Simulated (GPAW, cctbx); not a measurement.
# CdSe: deformation density and structure factors from DFT

Aim: compute the bonding part of the density of CdSe, find which reflections carry it, and see how it biases an ordinary refinement.

**Measured cell.** a = 4.2996 Å, c = 7.0113 Å, by X-ray total scattering PDF refinement (“PDFgetX3: A rapid and highly automatable program for processing powder diffraction data into total scattering pair distribution functions”, 2012, arxiv:1211.7126).

The structure was built from the wurtzite structure type, with a starting volume within about 10 % of a database entry's, and then relaxed; it need not be the stable form. All numbers below are calculated, apart from the measured values cited.

## 1. Relax the structure

The density hangs on the geometry, so cell and atoms are relaxed first, with the symmetry held. The cutoff is set higher than for the density because stress converges slowly with plane waves.

Settings: GPAW 26.7.0, PBE, 570 eV, 4×4×2 k-points (along the axes of the calculation cell), Fermi–Dirac width 0.05 eV, BFGS to 0.03 eV/Å.

```text
cell
1.0
     4.180107046    0.000000000    0.000000000
    -2.090053523    3.620078892    0.000000000
     0.000000000    0.000000000    6.742567022
Cd Se
2 2
Direct
0.333333333 0.666666667 0.000000000
0.666666667 0.333333333 0.500000000
0.333333333 0.666666667 0.377000000
0.666666667 0.333333333 0.877000000
```

```console
$ OMP_NUM_THREADS=1 mpirun -n 4 gpaw python run.py > gpaw.log
```

```text
BFGS:    0      -10.895404        1.620859
BFGS:    1      -10.990928        1.402661
BFGS:    2      -11.319656        0.229791
BFGS:    3      -11.331702        0.042850
BFGS:    4      -11.332203        0.037461
BFGS:    5      -11.332305        0.031689
BFGS:    6      -11.332533        0.019278
cell  4.3913 4.3913 7.1081  90.00 90.00 120.00
volume 118.703 A^3, largest force 0.007 eV/A, largest stress 0.10 GPa
```

The cell moved far, while the k-mesh and basis were chosen for the start, so the final shape may be somewhat biased.

After 6 steps the volume has changed by +16.3 % and the energy by -0.437 eV; the largest stress left is 0.10 GPa. It took 26 s on 4 cores of Arm Neoverse V2 (shared host), peak memory 0.91 GiB.

Relaxed structure: P6_3mc (no. 186), a = 4.3913 Å, b = 4.3913 Å, c = 7.1081 Å, α = 90.00°, β = 90.00°, γ = 120.00°.

```
atom  mult.    x    y       z
 Cd1      2  1/3  2/3  0.9999
 Se1      2  1/3  2/3  0.3771
```

The relaxed a is +2.1 % from the measured value and c +1.4 %; the calculation has no thermal expansion or zero-point motion.

## 2. Density and charge transfer

X-rays see the whole electron density, so the PAW density is rebuilt with its core regions. Subtracting spherical free atoms from the same code cancels the cores and leaves the deformation density Δρ, the part due to bonding.

Settings: PBE, 450 eV, 5×5×3 k-points (along the axes of the calculation cell), Fermi–Dirac width 0.05 eV; primitive cell of 4 atoms.

```console
$ OMP_NUM_THREADS=1 mpirun -n 4 gpaw python run.py > gpaw.log
```

```text
|iter:   1|       0s |  -12.023035 | -0.73 |       |
|iter:   2|       0s |  -11.862687 | -2.49 | -1.16 |
|iter:   3|       1s |  -11.295573 | -1.35 | -1.21 |
...
|iter:   7|       2s |  -11.292978c| -6.33 | -3.49 |
|iter:   8|       3s |  -11.292978c| -7.39 | -4.45c|
|iter:   9|       3s |  -11.292978c| -7.67c| -4.83c|
```

```text
grid (48, 48, 70)  electrons 164.000  moved by bonding 0.880 e
deformation density beyond 0.5 A of the nuclei: max 0.120, min -0.070 e/A^3
atom        x       y       z   Voronoi charge  moment
Cd1    0.3333  0.6667  0.9999      0.318       0.00
Cd2    0.6667  0.3333  0.4999      0.318       0.00
Se3    0.3333  0.6667  0.3771     -0.318       0.00
Se4    0.6667  0.3333  0.8771     -0.318       0.00
mean inner potential of superposed free atoms 13.038 V
total magnetic moment 0.000 muB
```

Deformation density in a plane through the shortest contact of the Cd atom at the origin, in 0.01 e/Å³ (clipped at ±99); x from -1.6 to 4.3 Å, y from 2.4 down to -2.4 Å:

```text
  4   .   .  -2  -1   0   0   0  -1  -1  -3  -4  -2   .   .  -5
  3  -1  -1   2   3   1   0   0  -1  -1  -2  -4  -3   7  -1  -6
  2   4   7   9   5   2   0   0   0   0   1   1  -2  -5  -5  -3
  1   3   5   4   1  -1  -1   0   1   2   3   6   7   4   0  -1
  0   0  -1  -6  -7  -7  -4   0   3   3   2   5   8   5   2   0
 -1  -2  -5   3   .   2  -6   1   6   4  -2   .   0   1   1   0
 -2  -3  -4   .   .   .  -5   2   9   5   .   .   .  -2   0   0
 -1  -3  -6   0   .   1  -6   1   6   4  -2   .  -2   1   1   0
 -1  -2  -3  -6  -4  -5  -3   0   2   2  -1  -1   2   2   1   0
  0  -1  -1  -2  -3  -3  -2  -1   0   0   0   1   2   1   1   0
  0   0  -1  -1  -1  -1  -1  -1   0   0   0   0   0   0   0   0
  0   0   0   0  -1  -1  -1   0   0   0   0   0   0   0   0   0
  0   0   0   0   0   0   0   0   0   0   0   0   0   0   0   0
```

Atoms in or within 0.15 Å of the plane: Cd (0.0, 0.0), Se (2.7, 0.0) Å. Dots mark points within about 0.45 Å of a nucleus; large values next to them are atomic features.

Se gains most (-0.32 e) and Cd loses most (+0.32 e), as electronegativity suggests. Such charges fall far short of formal ones, since overlapping free atoms already put density on their neighbours. Along the shortest contact from the Cd atom at the map's origin, Cd–Se at 2.68 Å, Δρ is +0.06 e/Å³ at the midpoint; the highest value on the line, +0.13, lies at the edge of the range, 0.5 Å from Cd, and is an atomic rather than a bond feature: a modest build-up. Point values carry grid noise of about 0.01 e/Å³. The run needed 9 iterations, 7.3 s.

## 3. Structure factors

The Fourier components of Δρ, added to those of the free atoms, give the static X-ray structure factors; the Mott–Bethe relation turns them into the Fourier components V of the potential that fast electrons feel.

```text
static structure factors of the conventional cell: F in electrons, V (Mott-Bethe) in volts
   h  k  l      d  |F| table  |F| free   |F| DFT   change   |V| free  |V| DFT  change %
   1  0  0  3.8030    73.050    73.077    73.190    0.113     4.983    4.920     -1.3
   0  0  2  3.5541   104.836   104.868   104.938    0.070     6.959    6.916     -0.6
   1  0  1  3.3532    50.744    50.748    50.647   -0.101     3.177    3.203      0.8
   1  0  2  2.5966    48.488    48.468    48.461   -0.007     2.890    2.891      0.0
   1  1  0  2.1956   126.260   126.163   126.077   -0.086     7.043    7.059      0.2
   1  0  3  2.0110    97.304    97.200    97.105   -0.096     5.195    5.210      0.3
   2  0  0  1.9015    59.813    59.742    59.541   -0.202     3.107    3.136      0.9
   1  1  2  1.8679    86.376    86.263    86.150   -0.113     4.427    4.443      0.4
   2  0  1  1.8369    42.012    41.944    42.082    0.138     2.095    2.078     -0.8
   0  0  4  1.7770    20.904    20.844    21.115    0.270     0.913    0.880     -3.6
   2  0  2  1.6766    41.217    41.158    41.032   -0.126     1.997    2.011      0.7
   1  0  4  1.6099     9.844     9.836     9.941    0.105     0.433    0.423     -2.4
   2  0  3  1.4830    85.116    84.999    85.068    0.068     3.861    3.855     -0.1
   2  1  0  1.4374    52.653    52.583    52.669    0.086     2.347    2.340     -0.3
```

The largest X-ray change is +0.27 e on 004, 1.3 % of |F|. For electrons V goes as (Z − F)/g², so a change of F counts against Z − F, which is small at low angle and wherever the atoms' terms cancel: |V| of 004 moves by -3.6 % (0.91 to 0.88 V) against +1.3 % in |F|. The last three rows still change by up to 0.10 e; the table stops while the angles are still low. The tabulated Hartree–Fock atoms differ from the free DFT atoms by up to 0.12 e, so the choice of reference atom matters too.

## 4. The functional ladder

The same geometry is run with other functionals, to see whether the bonding signal is larger than the spread between approximations. Free atoms are LDA for LDA and PBE otherwise; meta-GGAs and hybrids keep PBE cores. Any other changed setting is in the row's label.

```csv
run,ΔF 004 (e),ΔF 200 (e),ΔF 201 (e),q(Se) (e),moved (e),time
PBE,+0.270,-0.202,+0.138,-0.318,0.880,7.3 s
LDA,+0.244,-0.206,+0.130,-0.290,0.802,6.8 s
revPBE,+0.292,-0.199,+0.146,-0.333,0.943,7.1 s
r2SCAN,+0.351,-0.180,+0.176,-0.370,1.006,16 s
PBE 300 eV,+0.269,-0.204,+0.136,-0.317,0.907,5 s
PBE 650 eV,+0.271,-0.201,+0.139,-0.323,0.883,9.7 s
PBE 2×2×2,+0.231,-0.236,+0.147,-0.363,1.017,5.1 s
PBE width 1.2 (unsound),+0.182,-0.166,+0.100,-0.233,0.634,7.1 s
```

At the base's settings ΔF(004) spans +0.244 to +0.351 e, a spread of 40 % of the PBE value; over the three listed reflections the spread is at most 40 %, so the sign holds and the size hangs on the functional. The run marked unsound (smearing far too wide) misses ΔF(004) by 0.088 e. Times are from shared hosts.

## 5. What a spherical-atom refinement makes of it

Routine crystallography fits spherical atoms. To see the bias, intensities are simulated from tabulated atoms plus the DFT change ΔF, so that bonding alone can misfit (7288 reflections of the full sphere, merged to the counts below, to 0.4 Å, 1 % proportional noise plus counting noise, assumed isotropic U as listed, Δρ smeared by the mean U) and refined with cctbx over different ranges.

| range | data | R1 | GooF | U Cd1 (true 0.0084) | U Se1 (true 0.0096) | largest shift (Å) | Δρ max, min (e/Å³) |
| --- | --- | --- | --- | --- | --- | --- | --- |
| all data | 781 | 0.0045 | 0.94 | 0.0084 | 0.0096 | 0.0001 | 0.38, -0.26 |
| low resolution, d > 0.84 | 101 | 0.0031 | 1.09 | 0.0084 | 0.0097 | 0.0001 | 0.11, -0.07 |
| high order, d < 0.75 | 644 | 0.0054 | 0.91 | 0.0084 | 0.0096 | 0.0001 | 0.21, -0.25 |
| occupancies free, d > 0.7 | 165 | 0.0030 | 1.03 | 0.0085 | 0.0096 | 0.0000 | 0.14, -0.09 |

With all data GooF is 0.94, so at this noise the bonding hardly shows; the top residual peak lies 0.54 Å from Cd and 2.14 Å from Se. No U is off by more than 3 s.u. at low resolution. With Cd1 held at 1 and the scale free, the other occupancies refine to Se1 0.999(0.002), within three s.u. of full.

## 6. Answer

Bonding moves 0.88 e in the primitive cell of CdSe and changes the structure factors of the conventional cell in the table above by at most 0.27 e (004, 1.3 %). The shortest bond, Cd–Se, has Δρ = +0.06 e/Å³ at its midpoint. At the base's settings ΔF(004) spans +0.244 to +0.351 e, a spread of 40 % of the PBE value; over the three listed reflections the spread is at most 40 %, so the sign holds and the size hangs on the functional. With all data GooF is 0.94, so at this noise the bonding hardly shows. Limits: static density, frozen cores, no spin–orbit coupling.

[Outputs are excerpts: Python notices, other lines and further rows are left out; steps that failed or that the build refused (PBEsol, TPSS) are not shown.]

[Logs are printed without paths, hosts, clocks, repeated set-up lines and the standing remarks that a program may print on its own settings, such as how far it seeks lower states.]
